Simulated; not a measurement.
# Pressure dependence of the Eg Raman mode in tetragonal MoSi₂ from LDA frequencies

A Raman line that moves with pressure can report the stress on a crystal too small or too deeply enclosed for a mechanical gauge. For the Eg mode of tetragonal MoSi₂, we want three things: the mode Grüneisen parameter with the resulting shift for each GPa, the frequency at a strong compression, and the pressure behind a shift of one or two wavenumbers.

In this mode the two silicon atoms of the primitive cell move in opposite directions in the basal plane, while molybdenum, at a centre of inversion, stays at rest. Hydrostatic pressure keeps the tetragonal symmetry, so the doubly degenerate line shifts without splitting.

## From volume to pressure

Two logarithmic derivatives describe the response to compression:

$$\gamma=-\frac{\mathrm d\ln\omega}{\mathrm d\ln V},\qquad B=-\frac{\mathrm dP}{\mathrm d\ln V}.$$

The chain rule joins them:

$$\frac{\mathrm d\omega}{\mathrm dP}=\frac{\mathrm d\omega}{\mathrm d\ln V}\,\frac{\mathrm d\ln V}{\mathrm dP}=(-\gamma\omega)\left(-\frac1B\right)=\frac{\gamma\omega}{B}.$$

This is exact at each point of the hydrostatic path. Approximations enter when it is carried over a finite distance. With $L=\ln(V/V_0)$, a constant $\gamma$ integrates to

$$\omega=\omega_0\left(\frac{V}{V_0}\right)^{-\gamma}.$$

If $\gamma$ instead varies linearly, as $\gamma+\gamma'L$, integration gives

$$\ln\omega=\ln\omega_0-\gamma L-\tfrac12\gamma'L^2.$$

The simplest gauge, $\omega=\omega_0+(\mathrm d\omega/\mathrm dP)_0P$, holds the slope in pressure at its value at rest.

## The computed input

Frequencies and pressures come from LDA calculations. Starting structures of one or more of the runs came from the Crystallography Open Database. The axial ratio was free to relax at each volume, so the derivatives belong to hydrostatic stress and not to uniform scaling of the cell.

| quantity | symbol | value | unit | origin |
| --- | --- | --- | --- | --- |
| volume ratio of the withheld run | $V^*/V_0$ | 0.92 | – | imposed in the run |
| its pressure | $P^*$ | 22.52 | GPa | computed [1] |
| shift read from a spectrum | $\Delta\omega$ | 1.5 | cm⁻¹ | chosen condition |

[1] Computed: unnamed code, plane waves and PAW, LDA, linear response at the zone centre, on cells relaxed at the same level.

Frequency and pressure near rest (shape and atoms relaxed at each volume) (computed: unnamed code, plane waves and PAW, LDA, linear response at the zone centre, on cells relaxed at the same level):

| V/V₀ | ln(V/V₀) | P (GPa) | ω (cm⁻¹) | ln ω |
| --- | --- | --- | --- | --- |
| 0.98 | −0.02020 | 4.757 | 346.29 | 5.84728 |
| 1.00 | 0.00000 | 0.002 | 332.99 | 5.80811 |
| 1.02 | 0.01980 | −4.266 | 320.09 | 5.76860 |

## Slopes at rest

Central differences between the outer rows give

$$\gamma=-\frac{5.76860-5.84728}{0.01980-(-0.02020)}=1.967,$$

$$B_0=-\frac{-4.266-4.757}{0.01980-(-0.02020)}\ \text{GPa}=225.6\ \text{GPa}.$$

The shift for each GPa is then

$$\left(\frac{\mathrm d\omega}{\mathrm dP}\right)_0=\frac{1.967\times332.99\ \text{cm}^{-1}}{225.6\ \text{GPa}}=2.90\ \text{cm}^{-1}/\text{GPa}.$$

A measured shift of 1.5 cm⁻¹ to higher frequency therefore stands for

$$P=\frac{\Delta\omega}{(\mathrm d\omega/\mathrm dP)_0}=\frac{1.5}{2.90}\ \text{GPa}=0.517\ \text{GPa}.$$

## The drift of γ

One-sided differences show how $\gamma$ changes across the middle row:

$$\gamma_-=-\frac{5.80811-5.84728}{0-(-0.02020)}=1.939,\qquad
\gamma_+=-\frac{5.76860-5.80811}{0.01980-0}=1.995.$$

These values belong to the midpoints of the two intervals, which lie half the full span apart:

$$\gamma'=\frac{1.995-1.939}{\tfrac12\,[0.01980-(-0.02020)]}=2.8.$$

The positive sign means that $\gamma$ falls on compression.

## Frequency at strong compression

At $V^*/V_0=0.92$, constant $\gamma$ gives

$$\omega^*_{(1)}=332.99\times0.92^{-1.967}\ \text{cm}^{-1}=392.3\ \text{cm}^{-1},$$

a shift of $392.3-332.99=59.3$ cm⁻¹.

For the law with drift, $L=\ln0.92=-0.08338$ and $L^2=0.006952$, so that $\tfrac12\gamma'L^2=0.009733$. Hence

$$\omega^*_{(2)}=332.99\,\exp(1.967\times0.08338-0.009733)\ \text{cm}^{-1}=388.5\ \text{cm}^{-1},$$

a shift of 55.5 cm⁻¹.

The linear gauge uses the computed pressure at this volume:

$$\omega^*_{(3)}=(332.99+2.90\times22.52)\ \text{cm}^{-1}=398.3\ \text{cm}^{-1},$$

a shift of 65.3 cm⁻¹.

| step | symbol | value | unit |
| --- | --- | --- | --- |
| mode Grüneisen parameter at rest | $\gamma$ | 1.967 | – |
| bulk modulus at rest | $B_0$ | 225.6 | GPa |
| shift for each GPa | $\mathrm d\omega/\mathrm dP$ | 2.90 | cm⁻¹/GPa |
| γ on the compressed side | $\gamma_-$ | 1.939 | – |
| γ on the expanded side | $\gamma_+$ | 1.995 | – |
| drift of γ with ln V | $\gamma'$ | 2.8 | – |
| frequency at constant γ | $\omega^*_{(1)}$ | 392.3 | cm⁻¹ |
| frequency with the drift of γ | $\omega^*_{(2)}$ | 388.5 | cm⁻¹ |
| frequency from the linear gauge | $\omega^*_{(3)}$ | 398.3 | cm⁻¹ |
| mean pressure that this shift stands for | $P$ | 0.517 | GPa |
| shift from rest, constant γ | $\Delta\omega_{(1)}$ | 59.3 | cm⁻¹ |
| shift from rest, γ with its drift | $\Delta\omega_{(2)}$ | 55.5 | cm⁻¹ |
| shift from rest, linear gauge | $\Delta\omega_{(3)}$ | 65.3 | cm⁻¹ |

| quantity | by hand | reference | unit | hand value less reference |
| --- | --- | --- | --- | --- |
| frequency at V/V₀ = 0.92, constant γ | 392.3 | 388.9 (a) | cm⁻¹ | +3.4 (+0.9 %) |
| frequency at V/V₀ = 0.92, γ with its drift | 388.5 | 388.9 (a) | cm⁻¹ | −0.40 (−0.1 %) |
| frequency at V/V₀ = 0.92, linear in pressure | 398.3 | 388.9 (a) | cm⁻¹ | +9.4 (+2.4 %) |
| shift from rest, constant γ | 59.3 | 55.9 (a) | cm⁻¹ | +3.4 (+6.1 %) |

(a) Full calculation of the withheld run, as in [1].

## What the comparison shows

The reference is a separate LDA run at the compressed volume, withheld from the slopes. It tests the extrapolation, not LDA or the harmonic treatment. The shift is the sharper test, because the frequency at rest is an input and supplies most of the total.

Constant $\gamma$ overshoots by 3.4 cm⁻¹, which is 6.1 % of the shift. Including the drift lowers the estimate from 392.3 to 388.5 cm⁻¹, which removes the overshoot and leaves the result 0.40 cm⁻¹ too low. Full calculations at further volumes show that $\gamma'$ itself becomes smaller on compression, so holding it at its value at rest takes away slightly too much.

The linear gauge overshoots by 9.4 cm⁻¹. Differentiating the slope shows why:

$$\frac{\mathrm d}{\mathrm dP}\ln\frac{\gamma\omega}{B}=\frac1B\left(\gamma-\frac{\gamma'}{\gamma}-\frac{\mathrm dB}{\mathrm dP}\right).$$

The pressures in the table give $\mathrm dB/\mathrm dP$ of roughly 4, so the bracket is about $2-1.4-4\approx-3$ to $-4$. Stiffening is the largest term. The fall of $\gamma$ adds to it, and the rise of $\omega$ offsets part of it. Read backwards, the linear gauge would turn the reference shift of 55.9 cm⁻¹ into about 19 GPa instead of 22.52 GPa. At 0.5 GPa the same curvature changes the reading by less than half a percent.

## Use as a gauge

For a small crystal in a hydrostatic pressure cell, the unstressed line should be measured on the same material and spectrometer. The computed 332.99 cm⁻¹ cannot serve as the zero: it is a harmonic, adiabatic value at the static LDA volume, and an error of 1 % in it would imitate about 1 GPa. The slope is safer. LDA commonly makes crystals too stiff by some 5–10 %, and since the slope varies as $1/B$, this alone would make it too small and the inferred pressure too high by a similar fraction.

At a shift of 1.5 cm⁻¹, such a calibration error amounts to at most about 0.05 GPa, while a reading error of 0.3 cm⁻¹ amounts to 0.1 GPa. The gauge can thus distinguish half a GPa from zero, but not rank samples that differ by 0.1 GPa. Laser power must be kept low, because heating normally lowers the frequency and hides part of the compression.

Residual stress in a coating or a polished composite needs a different calibration. Light enters this metal only to a shallow depth, where the stress normal to a free surface vanishes, so the stress is not hydrostatic. Unequal stresses in the basal plane split the Eg line, and even equal ones shift it with a coefficient other than 2.90 cm⁻¹/GPa.

Wall times in the study that this comes from, which may hold more runs than are used here (LDA, Si2Mo, 3 atoms, cutoff 420 eV), all on 4 threads of AMD EPYC 7B13 (Zen 3), shared host:

| run | k-mesh | runs | wall time |
| --- | --- | --- | --- |
| cell relaxation | 18×18×18 | 1 | 21 s |
| cell relaxation | 20×20×20 | 10 | 15 to 22 s each |
| DFPT phonons | 20×20×20 | 10 | 63 to 66 s each |
